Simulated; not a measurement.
# TiAl2O5 (Cmcm): H_i (bond centre, by O), q = +1, part 2 of 2

One charge state (+1) of a hydrogen interstitial in TiAl2O5 (Cmcm), run in a cell of 64 host atoms with 1 H put in.

Plane-wave PAW DFT, LDA; relaxation and single points of a defect supercell at fixed charge in a uniform background.

So far: The starting structure; Relaxing the atoms, LDA.

### Step 3. Single point

Level of this step: plane-wave PAW DFT, LDA; single point of a charged defect supercell on the structure relaxed with LDA.

This run also reports how far each state near the gap is spread.

qp1.point/input.yaml reads:

```yaml
crystal:
  checkpoint: "../qp1.relax_smeared.run"
  host: checkpoint
total_charge: 1
basis:
  ecutwfc: 420
  xc_grid: 2
hamiltonian:
  xc: lda
kpoints:
  mp_grid: { grid: [1, 1, 1] }
scf:
  occupations: { method: fermi_dirac, width: 0.01 }
  max_iter: 60
output:
  forces: true
  eigenvalues: true
  charged_corrections:
    epsilon: [4.04, 4.01, 4.42]
    static_epsilon: [10.47, 9.5, 23.16]
    defect_position: [0.125, 0.335971, 0.438969]
  eigenstates: { localisation: true }
  populations: true
  band_densities: [{ bands: [v1, v1] }, { bands: [c1, c1] }]
  write_density: true
  write_potential: true
  volumetric_format: npy
checkpoint:
  write: "../qp1.point.run"
  compress: false
  write_wavefunctions: false
  write_every: 100000
```

Run with:

```
> dft run input.yaml --threads 4 --pin off --max-ram 7536MiB --backend cpu --events-out ev --progress --plain --runs-dir out
```

Numbers of over 12 decimals in the logs are rounded to 6 here.

Output:

```text
[...]
crystal.checkpoint: the structure is that of <dir>, a `relax` run, at its step 16: its result, under lda at a charge of 1 e; 65 atoms read, 0 with a starting moment; no density is read with it (checkpoint.read); crystal.structure_sha256 for this input is
[...]
Crystal: 65 atoms, lattice volume = 632.258 Å³
Basis set: ecut = 420 eV, 12331 PW (Γ), exchange–correlation on 96×128×128 points (8 copies of the dense FFT grid, shifted against one another)
Bands: 257, of which v1, the nominal top of the filled ones, is band 192 counted from 1 (191 counted from 0)
Symmetry: 1 space group operations
[...]
k-points: 1
[...]
SCF iter   1: F=—  HF=-50144.407705 eV  |F-HF|=—  |Δ(HF+E_count)|=         —  Δρ=1.73e-2  dr2=2.13e0  ethr=1.77e-3  ⟨swp⟩=6.0  Hψ=1076  notcnv=0  defer=10
[...]
SCF iter  11: F=-50143.990733 eV  HF=-50143.990733 eV  |F-HF|=1.17e-8  |Δ(HF+E_count)|=   4.15e-9  Δρ=1.91e-6  dr2=2.68e-8  ethr=2.60e-11  ⟨swp⟩=17.0  Hψ=2086  notcnv=0
SCF 1 converged in 11 iterations: F = -50143.990733 eV  dr2 = 2.68e-8
[...]
SCF converged after 11 iterations
Free energy (F): -50143.990733 eV
[...]
Internal energy: -50143.990733 eV  (E = F + TS)
E sigma→0 (E₀):  -50143.990733 eV
Fermi energy:    8.504239 eV
[...]
--- Forces (eV/Å), atoms counted from 1 ---
  atom   1  Ti    -0.00062630     0.00067103    -0.00131285
  atom   2  Ti    -0.00003727     0.00192454     0.00319688
  [... 7 atoms left out ...]
  atom  10  Al    -0.00019727    -0.00760805     0.00700328
  atom  11  Al     0.00345593    -0.00628410     0.00479962
  [... 5 atoms left out ...]
  atom  17  O     -0.00208943    -0.00059682    -0.00185671
  [... 2 atoms left out ...]
  atom  20  O      0.00092847     0.00527398    -0.00428142
  [... 4 atoms left out ...]
  atom  25  O     -0.00549017     0.00053032    -0.00250935
  [... 3 atoms left out ...]
  atom  29  O     -0.00180261     0.00638200     0.00429878
  [... 1 atom left out ...]
  atom  31  O      0.00094521    -0.00002313     0.00038637
  [... 20 atoms left out ...]
  atom  52  O     -0.00144669     0.00068723     0.00252998
  [... 12 atoms left out ...]
  atom  65  H      0.00045628    -0.00110408    -0.00057400
  max |Σ_I F_I| component: 2.81e-5 eV/Å
[...]
F Makov-Payne    = n/a  (the rows are of the electrons' constant alone; dft place-levels tells what screens the charge)
[...]
--- Band table (eV) ---
[...]
--- Löwdin populations: 65 sites ---
  site symbol       q [e]
     0     Ti     10.6023
     1     Ti     10.6220
  [... 7 atoms left out ...]
     9     Al      1.7829
    10     Al      1.7837
  [... 5 atoms left out ...]
    16      O      6.7716
  [... 2 atoms left out ...]
    19      O      6.6820
  [... 4 atoms left out ...]
    24      O      6.6390
  [... 3 atoms left out ...]
    28      O      6.6652
  [... 1 atom left out ...]
    30      O      6.6725
  [... 20 atoms left out ...]
    51      O      6.7881
  [... 12 atoms left out ...]
    64      H      0.5960
  spilling = 0.006046 (of n_electrons = 384.000000)
--- Band densities, each state counted as filled ---
  window                                       electrons  max residual (eV)  cut levels
  bands: [v1, v1]                               2.000000             1.0e-9           0
  bands: [c1, c1]                               2.000000             1.3e-4           0
```

Wall time 4.1 s (4 threads of Intel Xeon Platinum 8488C (Sapphire Rapids), shared host); peak memory 0.86 GiB.

States next to the filling edge at the first k-point, on the run's own zero (eigenstates.tsv). The participation number counts the atoms that a state is spread over, of 65; bands count from 0.

| spin | band | energy (eV) | occupation | participation | largest share on | share |
| --- | --- | --- | --- | --- | --- | --- |
| both | 186 | 6.420 | 2.00 | 25.9 | O49 | 0.06 |
| both | 187 | 6.445 | 2.00 | 27.2 | O48 | 0.08 |
| both | 188 | 6.522 | 2.00 | 27.1 | O64 | 0.07 |
| both | 189 | 6.578 | 2.00 | 18.4 | O18 | 0.09 |
| both | 190 | 6.581 | 2.00 | 22.8 | O29 | 0.08 |
| both | 191 | 6.980 | 2.00 | 33.4 | O56 | 0.05 |
| both | 192 | 10.028 | 0.00 | 10.7 | Ti3 | 0.17 |
| both | 193 | 10.239 | 0.00 | 8.6 | Ti34 | 0.20 |
| both | 194 | 10.305 | 0.00 | 3.8 | Ti2 | 0.49 |
| both | 195 | 10.320 | 0.00 | 10.6 | Ti3 | 0.17 |
| both | 196 | 10.347 | 0.00 | 11.3 | Ti4 | 0.18 |

Under LDA at the zone centre alone, the highest filled state is spread over 33 of 65 atoms, and the lowest empty one, 3.05 eV above it, is spread over 11 of 65 atoms.

Valence electrons by atom (Löwdin), nearest atoms first, with the excess over far atoms of the same element, which can also hold differences between inequivalent host sites (the log counts sites from 0):

| atom | distance from the centre (Å) | electrons | excess |
| --- | --- | --- | --- |
| O20 | 0.89 | 6.682 | -0.018 |
| Al11 | 1.01 | 1.784 | 0.005 |
| H65 | 1.43 | 0.596 | - |
| O17 | 2.03 | 6.772 | 0.072 |
| O25 | 2.08 | 6.639 | -0.061 |
| O31 | 2.19 | 6.672 | -0.027 |
| O29 | 2.22 | 6.665 | -0.034 |
| Al10 | 2.39 | 1.783 | 0.004 |

Smooth density of the highest filled band in the ac plane at fractional y = 0.336, through the centre, with atoms of Ti and Al and O within 0.45 Å of it.

Values in units of 1e-2 Å⁻³, 13 rows by 16 columns, each cell a mean:
```
0.1 0.0 0.0 0.1 0.1 0.0 0.0 0.0 0.1 0.0 0.0 0.1 0.1 0.0 0.0 0.0
0.0 0.0 0.0 0.0 0.0 0.0 0.0 0.0 0.0 0.0 0.0 0.0 0.0 0.0 0.0 0.0
0.1 0.0 0.0 0.0 0.0 0.0 0.0 0.0 0.1 0.0 0.0 0.0 0.0 0.0 0.0 0.1
0.1 0.0 0.0 0.0 0.0 0.0 0.0 0.0 0.1 0.0 0.0 0.0 0.0 0.0 0.0 0.1
0.0 0.0 0.0 0.0 0.0 0.0 0.0 0.0 0.0 0.0 0.0 0.0 0.0 0.0 0.0 0.0
0.1 0.0 0.0 0.0 0.0 0.0 0.0 0.0 0.1 0.0 0.0 0.0 0.0 0.0 0.0 0.0
0.0 0.0 0.0 0.1 0.2 0.0 0.0 0.0 0.0 0.0 0.1 1.0 1.6 0.3 0.0 0.0
0.0 0.0 0.0 0.1 0.1 0.0 0.0 0.0 0.0 0.0 0.1 0.9 1.8 0.2 0.0 0.0
0.0 0.0 0.0 0.0 0.0 0.0 0.0 0.0 0.0 0.0 0.0 0.0 0.0 0.0 0.0 0.0
0.0 0.0 0.0 0.0 0.0 0.0 0.0 0.0 0.0 0.0 0.0 0.0 0.0 0.0 0.0 0.0
0.0 0.0 0.0 0.0 0.0 0.0 0.0 0.0 0.0 0.0 0.0 0.0 0.0 0.0 0.0 0.0
0.0 0.0 0.0 0.4 0.7 0.1 0.0 0.0 0.0 0.0 0.1 0.8 1.5 0.2 0.0 0.0
0.0 0.0 0.2 1.5 2.7 0.4 0.0 0.0 0.0 0.0 0.2 2.3 3.9 0.6 0.1 0.0
```
Columns run along a (7.1 Å), rows up along c (9.5 Å). Atoms in or near the plane, at fractional coordinates: Ti at (0.00, 0.75), Al at (0.00, 0.05), Al at (0.99, 0.44), O at (0.25, 0.06), O at (0.25, 0.45), Ti at (0.50, 0.75), Al at (0.50, 0.05), Al at (0.51, 0.44), O at (0.75, 0.07), O at (0.75, 0.43).

Smooth density of the lowest empty band in the ac plane at fractional y = 0.336, through the centre, with atoms of Ti and Al and O within 0.45 Å of it.

Ten steps, logarithmic in the rise over the least value, from '0' (0.00 Å⁻³) to '9' (0.21 Å⁻³), each cell a mean:
```
00000000000000000000
00000000000000000000
02210001210121000121
35530014552553102454
89731025898974102589
98410002699851000279
99630014899973001589
68631025776864102577
14320013431442001343
00100001100110000110
00000000000000000000
00000000000000000000
00000000000000001000
00000000000001101000
00000000000000000000
00000000000000000000
00000000000000000000
00000000000000000000
00000000000000000000
00000000000000000000
00000000000000000000
00001000000001101000
00011111000001212100
00000000000001000000
```
Columns run along a (7.1 Å), rows up along c (9.5 Å). Atoms in or near the plane, at fractional coordinates: Ti at (0.00, 0.75), Al at (0.00, 0.05), Al at (0.99, 0.44), O at (0.25, 0.06), O at (0.25, 0.45), Ti at (0.50, 0.75), Al at (0.50, 0.05), Al at (0.51, 0.44), O at (0.75, 0.07), O at (0.75, 0.43).

Electrostatic potential energy in the ac plane at fractional y = 0.336, through the centre, with atoms of Ti and Al and O within 0.45 Å of it. With pseudopotentials it is smooth inside the atoms' cores, unlike the true potential.

Ten even steps from '0' (-31 eV) to '9' (12 eV), each cell a mean:
```
67899999766789999976
89999999988999999998
89999999988999999998
57899999865789999976
12689998411268999741
00489997200048999620
01589997300148999720
24799998632479999863
78999999887899999988
99999999999999999999
88999899988899999988
56873268755579889865
65640016556556214656
75650027567654002657
55786588655567325755
78999999876789999987
89999999988999999998
78999999987999999998
89999999988999999999
89999999988999999998
56898789765689768976
55661037555566103755
75650026567565002656
55685378555568647855
```
Columns run along a (7.1 Å; values clipped at the 3rd and 97th percentile), rows up along c (9.5 Å). Atoms in or near the plane, at fractional coordinates: Ti at (0.00, 0.75), Al at (0.00, 0.05), Al at (0.99, 0.44), O at (0.25, 0.06), O at (0.25, 0.45), Ti at (0.50, 0.75), Al at (0.50, 0.05), Al at (0.51, 0.44), O at (0.75, 0.07), O at (0.75, 0.43).

From the caveats of place-levels on the LDA run of this state at the zone centre alone, each cut to its opening words:

- charge +1: it parts from the run at its places by a charge that spreads by about 3.1 Å along one vector (1.2 Å or more is wide), by its potential at epsilon [4.04, 4.01, [...]
- charge +1: its only k-point is the zone centre, where a defect's energies can be off by tenths of an eV or more
- charge +1: its displacements don't fall off away from the defect: farther atoms stand 0.018 Å off the host's places

### Step 4. Summary of results

| Property | Result |
| --- | --- |
| charge | +1 |
| total moment | none, the run has no spin polarisation |
| energy gained in the first finished relaxation of this state as set up | 14.55 eV, from the start as set up |
| largest displacement from the places given at the start | 1.43 Å |
| neighbours of H65 | O 1.01, O 1.97, O 1.97, Al 2.12, Al 2.12, O 2.54, Al 2.59 Å |
| highest filled state at the first k-point | spread over 33 of 65 atoms |
| lowest empty state at the first k-point | 3.05 eV above it, spread over 11 of 65 atoms |

What this shows: At charge +1 the cell relaxes by 14.55 eV from its start (a figure that depends in part on that start) in its first finished relaxation; after the last one (LDA) atoms stand up to 1.43 Å from the places given at the start; at the first k-point the highest filled state is spread over 33 of 65 atoms and the lowest empty one lies 3.05 eV above it. place-levels (LDA) holds charge +1 at 0 μB. The energy fell by 14.550 eV from the randomly displaced start; against the sites as typed, H65 ends farthest off, by 1.43 Å, once the mean shift is taken out. H65 ends 1.43 Å from where it was put, so the defect's name tells the start alone. Against a neutral run at the same places, place-levels reads the difference in charge as wide (3.07 Å where it is widest against the cell, wide from 1.24 Å); the carrier so read can be that of either run. Keep in mind: sampling at the zone centre alone can move energies of charged and open-shell states by tenths of an eV or more in cells of this size; the images are only 7.1 Å apart; LDA makes the gap too small and tends to spread out bound carriers.

[Logs are printed without paths, hosts, clocks, repeated set-up lines and the standing remarks that a program may print on its own settings, such as how far it seeks lower states.]

[Hosts, paths, dates, database ids (printed as entryN), source tags and the programs' standing remarks are cut or masked in the printed files.]

[A defect's name tells the site on which it was built; relaxed atoms can leave that site.]

[For some hosts the program warned that the k-mesh of the response run may be too coarse for force constants and the static dielectric constant; such warnings are not shown here.]
